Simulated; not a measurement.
# Si_C (+2) in a 54-atom cell of SiC (F-43m), part 2 of 2

Wanted: the geometry of Si_C at charge +2 in SiC (F-43m), and the states that it brings. We take a cell of 54 host atoms with 1 C taken out and 1 Si put in.

Plane-wave PAW DFT, r2SCAN; relaxation and single points of a defect supercell at fixed charge in a uniform background.

So far: The structure; Relaxation, r2SCAN.

## 3. Single point on the relaxed structure

Level of this step: plane-wave PAW DFT, r2SCAN; single point of a charged defect supercell on the structure relaxed with r2SCAN; PAW set soft_1.

This run also reports how far each state near the gap is spread, and the spin density at the nuclei.

File qp2_M2.point/input.yaml:

```yaml
crystal:
  checkpoint: "../qp2_M2.relax.run"
  host: checkpoint
total_charge: 2
basis:
  ecutwfc: 500
  xc_grid: 2
hamiltonian:
  xc: r2scan
  pseudopotentials: { kind: paw, paw: { folder: soft_1 } }
kpoints:
  mp_grid: { grid: [2, 2, 2], shift: [0.5, 0.5, 0.5] }
magnetization:
  spin_polarized: true
  initial_magnetization: 2
  spin_locking: { lock_magnetization: hard }
scf:
  occupations: { method: fixed }
  max_iter: 100
output:
  forces: true
  eigenvalues: true
  charged_corrections:
    epsilon: 7.06
    static_epsilon: 10.43
    defect_position: [0.416667, 0.416667, 0.416667]
  eigenstates: { localisation: true }
  populations: true
  efg: {}
checkpoint:
  read: "../qp2_M2.relax.run"
  write: "../qp2_M2.point.run"
  compress: false
  write_wavefunctions: false
  write_every: 100000
```

Run with:

```bash
dft run input.yaml --threads 4 --pin off --max-ram 7536MiB --backend cpu --events-out ev --progress --plain --runs-dir out
```

Numbers of over 12 decimals in the logs are rounded to 6 here.

The log of the run:

```text
[...]
crystal.checkpoint: the structure is that of <dir>, a `relax` run, at its step 6: its result, under r2scan at a charge of 2 e; 54 atoms read, 0 with a starting moment; crystal.structure_sha256 for this input is
[...]
Crystal: 54 atoms, lattice volume = 558.142 Å³
Basis set: ecut = 500 eV, 14163 PW (Γ), exchange–correlation on 144×144×144 points (8 copies of the dense FFT grid, shifted against one another)
Bands: 162, of which v1, the nominal top of the filled ones, is band 107 counted from 1 (106 counted from 0)
Symmetry: 1 space group operations
[...]
k-points: 4 of 8 (time reversal used)
[...]
Stability of the state it starts from, as read at its close in the collinear treatment: not read, because the mixer in use, unlike msr1, does not test its closes by its own steps (another_mixer); its run was given moments
Starting moments: Σ|m| = 2 μB on 54 of 54 sites; this step starts from the density that it was given
[...]
SCF iter   1: F=—  HF=-24468.423567 eV  |F-HF|=—  |Δ(HF+E_count)|=         —  Δρ=5.12e-7 (↑5.06e-7 ↓5.12e-7)  dr2=4.00e-9  dr2_τ=2.05e-11  dr2_m=1.08e-11  M=2.000 μB ∫|m|=2.133 μB  β_m=1.20  ethr=5.92e-12  ⟨swp⟩=3.5  Hψ=3054  notcnv=0
[...]
SCF iter   2: F=-24468.423567 eV  HF=-24468.423567 eV  |F-HF|=1.74e-9  |Δ(HF+E_count)|=   1.40e-9  Δρ=3.88e-7 (↑3.85e-7 ↓3.88e-7)  dr2=2.30e-9  dr2_τ=1.14e-11  dr2_m=8.44e-13  M=2.000 μB ∫|m|=2.133 μB  ethr=1.87e-12  ⟨swp⟩=2.0  Hψ=1919  notcnv=0
SCF 1 converged in 2 iterations: F = -24468.423567 eV  dr2 = 2.30e-9
[...]
this state was not tested for a lower state beside it, because the mixer in use, unlike msr1, does not test its closes by its own steps (another_mixer; see scf.mixing.algorithm and scf.lower_state_search)
SCF converged after 2 iterations
Magnetization: 2.0000 μB (108.0000 up, 106.0000 down)
Absolute magnetization: 2.1363 μB (∫|ρ↑−ρ↓|, with the PAW one-centre terms)
[...]
Per-site moments (μB) at R_I (Å): [(0.000335109, 0.776794), (0.00694887, 0.775734), (0.00793565, 0.770891), [... 51 left out ...]
Free energy (F): -24468.423567 eV
[...]
Internal energy: -24468.423567 eV  (E = F + TS)
E sigma→0 (E₀):  -24468.423567 eV
Fermi energy:    9.767898 (↑ 9.767898, ↓ 9.695400) eV
[...]
--- Forces (eV/Å), atoms counted from 1 ---
  atom   1  Si     0.00304579    -0.00340314    -0.00292223
  atom   2  C      0.00240289     0.00388075     0.00159232
  [... 7 atoms left out ...]
  atom  10  C     -0.00610563     0.00264177     0.00314106
  [... 5 atoms left out ...]
  atom  16  C      0.00049474    -0.00024967     0.00399199
  [... 9 atoms left out ...]
  atom  26  C      0.00486851     0.00238215    -0.00511018
  atom  27  Si     0.00237043     0.00486930     0.00640426
  atom  28  Si    -0.00341222     0.00209942     0.00390892
  atom  29  Si    -0.00766564    -0.00477745     0.00069779
  [... 2 atoms left out ...]
  atom  32  C      0.00326985     0.00112468    -0.00243230
  atom  33  Si    -0.01583977     0.00767492    -0.01112380
  atom  34  C     -0.00020078    -0.00041767    -0.00174315
  [... 10 atoms left out ...]
  atom  45  Si     0.00415342    -0.00934214    -0.01070242
  [... 9 atoms left out ...]
  max |Σ_I F_I| component: 2.11e-3 eV/Å
--- PAW observables at the nuclei: V_zz in 10²¹ V/m², potentials from the cell's mean, atoms counted from 1 ---
  [... 18 lines on atoms farther from the defect left out ...]
  atom  10  C  V_zz =    -0.459674   η = 0.7392   by run symmetry: allowed
            electrostatic potential = -418.574482 V   contact ρ = 865.723379 e/Å³   contact ρ_s (e/Å³): all electrons +0.096274, valence +0.160078
  [... 10 lines on atoms farther from the defect left out ...]
  atom  16  C  V_zz =    -0.473096   η = 0.3742   by run symmetry: allowed
[...]
atom  26  C  V_zz =    -0.459709   η = 0.7377   by run symmetry: allowed
[...]
atom  27  Si V_zz =    +2.085636   η = 0.0011   by run symmetry: allowed
[...]
atom  28  Si V_zz =    +0.408496   η = 0.0229   by run symmetry: allowed
[...]
atom  29  Si V_zz =    +1.693623   η = 0.0124   by run symmetry: allowed
[...]
atom  32  C  V_zz =    -0.473095   η = 0.3748   by run symmetry: allowed
[...]
atom  33  Si V_zz =    +1.707067   η = 0.0130   by run symmetry: allowed
[...]
atom  34  C  V_zz =    -0.429392   η = 0.9010   by run symmetry: allowed
[...]
atom  45  Si V_zz =    +1.698811   η = 0.0124   by run symmetry: allowed
[...]
--- Charged-cell corrections in eV (Makov–Payne, q = +2.000 e, ε = 7.060 of the electrons, 10.430 with the ions) ---
[...]
E_corr1          = +1.430985  (monopole, q²α_M/2εL)
  F Makov-Payne    = n/a  (the rows are of the electrons' constant alone; dft place-levels tells what screens the charge)
[...]
--- Band table (eV; the first three rows and the last of 8) ---
[...]
[... further k-points left out ...]
--- Löwdin populations: 54 sites ---
  site symbol       q [e]    m [muB]
     0     Si      2.9184     0.0007
     1      C      4.9560     0.0116
  [... 7 atoms left out ...]
     9      C      4.9274     0.0859
  [... 5 atoms left out ...]
    15      C      4.9239     0.0985
  [... 9 atoms left out ...]
    25      C      4.9273     0.0860
    26     Si      3.1033     0.0525
    27     Si      3.8934     0.5623
    28     Si      3.1100     0.0463
  [... 2 atoms left out ...]
    31      C      4.9238     0.0985
    32     Si      3.1096     0.0462
    33      C      4.9299     0.0793
  [... 10 atoms left out ...]
    44     Si      3.1098     0.0463
  [... 9 atoms left out ...]
  spilling = 0.010237 (of n_electrons = 214.000000)
```

Elapsed: 51 s, on 4 threads of Arm Neoverse V1, shared host; peak memory 2.7 GiB.

From eigenstates.tsv, first k-point; energies on the run's zero. The participation number counts the atoms that a state is spread over, of 54; bands count from 0.

```csv
spin,band,energy (eV),occupation,participation,largest share on,share
down,100,8.675,1.00,30.1,C54,0.07
down,101,8.763,1.00,36.2,C50,0.06
down,102,8.763,1.00,36.2,C18,0.05
down,103,9.207,1.00,30.1,C38,0.06
down,104,9.208,1.00,30.1,C36,0.06
down,105,9.695,1.00,10.3,Si28,0.23
down,106,10.238,0.00,10.9,Si28,0.21
down,107,10.238,0.00,10.9,Si28,0.21
down,108,12.170,0.00,44.3,Si27,0.06
down,109,12.325,0.00,47.1,Si3,0.04
down,110,12.325,0.00,47.1,Si19,0.04
up,102,8.700,1.00,34.7,C18,0.06
up,103,9.140,1.00,30.2,C38,0.06
up,104,9.140,1.00,30.2,C36,0.06
up,105,9.232,1.00,12.3,Si28,0.20
up,106,9.768,1.00,14.0,Si28,0.18
up,107,9.768,1.00,14.0,Si28,0.18
up,108,12.131,0.00,43.5,Si27,0.06
up,109,12.277,0.00,46.7,Si3,0.04
up,110,12.277,0.00,46.7,Si19,0.04
up,111,13.040,0.00,44.0,Si28,0.05
up,112,13.040,0.00,44.0,Si28,0.05
```

Under r2SCAN at the first k-point of a 2×2×2 shifted mesh, the highest filled state is spin up, spread over 14 of 54 atoms, and the lowest empty one, 0.47 eV above it, is spin down, spread over 11 of 54 atoms.

Valence electrons by atom (Löwdin), nearest atoms first, with the excess over far atoms of the same element, which can also hold differences between inequivalent host sites (the log counts sites from 0):

```csv
atom,distance from the centre (Å),electrons,excess
Si28,0.01,3.893,0.975
Si33,2.18,3.110,0.191
Si45,2.18,3.110,0.191
Si29,2.18,3.110,0.191
Si27,2.19,3.103,0.185
C34,3.12,4.930,-0.024
C32,3.12,4.924,-0.030
C16,3.12,4.924,-0.030
```

The largest moments in the atoms' spheres: Si28 0.24, C12 0.06, C32 0.06, C44 0.06, C24 0.06, C16 0.06 μB.

Contact couplings A = (2/3) μ0 ge μB gN μN ρs / (2S h), for each element's most abundant magnetic isotope:

```csv
atom,isotope,distance from the centre (Å),contact spin density (e/Å³),A (MHz)
Si28,29Si,0.01,0.657,-43.3
C10,13C,3.12,0.0963,8.0
C26,13C,3.12,0.0963,8.0
C22,13C,3.12,0.0962,8.0
C34,13C,3.12,0.0901,7.5
C46,13C,3.12,0.0901,7.5
C30,13C,3.12,0.0901,7.5
C16,13C,3.12,0.0874,7.3
C32,13C,3.12,0.0874,7.3
C12,13C,3.12,0.0873,7.3
```

From the caveats of place-levels on the r2SCAN run of this state at a 2×2×2 shifted mesh, each cut to its opening words:

- charge +2 (2 μB): it parts from the run that its charge is read beside by 2 carriers, of which the mean alone is read, by its potential at epsilon 7.06, taken for that of held [...]
- charge +2 (2 μB): a band-filling correction moves a carrier to the host's band edge, which changes its energy by -0.123 eV
- charge +2 (2 μB): its alignment with the host at atomic sites is doubtful: the mean over the far sites moves by -0.1184 eV from their farther parts to their nearer, more than [...]
- charge +2 (2 μB): flagged: stability check not made

## 4. Summary of results

| Quantity | Value |
| --- | --- |
| charge | +2 |
| total moment | 2.00 μB, locked in the input |
| energy gained in the first finished relaxation of this state as set up | 6.78 eV, from the randomly displaced start |
| largest displacement from the ideal sites | 0.30 Å |
| neighbours of Si28 | Si 2.18, Si 2.18, Si 2.18, Si 2.19, C 3.12, C 3.12, C 3.12, C 3.12, C 3.12, C 3.12, C 3.12, C 3.12, C 3.12, C 3.12 Å |
| move of Si28 off its site | 0.00 Å |
| highest filled state at the first k-point | spin up, spread over 14 of 54 atoms |
| lowest empty state at the first k-point | 0.47 eV above it, spin down, spread over 11 of 54 atoms |

**Reading.** At charge +2 the cell relaxes by 6.78 eV from its start (a figure that depends in part on that start) in its first finished relaxation; after the last one (r2SCAN) atoms stand up to 0.30 Å from the ideal sites; at the first k-point the highest filled state is spread over 14 of 54 atoms and the lowest empty one lies 0.47 eV above it. place-levels (r2SCAN) holds charge +2 at 2 μB (lowest) and 0 μB (0.02 eV over the lowest), and puts (+2/+1) at -0.08 eV (with band filling) above the valence top, with a gap of 1.71 eV. The energy fell by 6.778 eV from the randomly displaced start; against the sites as typed, Si27 ends farthest off, by 0.30 Å, once the mean shift is taken out. Against a neutral run at the same places, place-levels reads the difference in charge as narrow (1.23 Å where it is widest against the cell, wide from 1.31 Å); the carrier so read can be that of either run. Under r2SCAN at a 2×2×2 shifted mesh, the place-levels run that reads this state adds a band-filling term of -0.12 eV, which it does where it finds carriers beyond a band edge of the host. Keep in mind: r2SCAN makes the gap too small and tends to spread out bound carriers.

[Logs are printed without paths, hosts, clocks, repeated set-up lines and the standing remarks that a program may print on its own settings, such as how far it seeks lower states.]

[Hosts, paths, dates, database ids (printed as entryN), source tags and the programs' standing remarks are cut or masked in the printed files.]

[A defect's name tells the site on which it was built; relaxed atoms can leave that site.]

[For some hosts the program warned that the k-mesh of the response run may be too coarse for force constants and the static dielectric constant; such warnings are not shown here.]
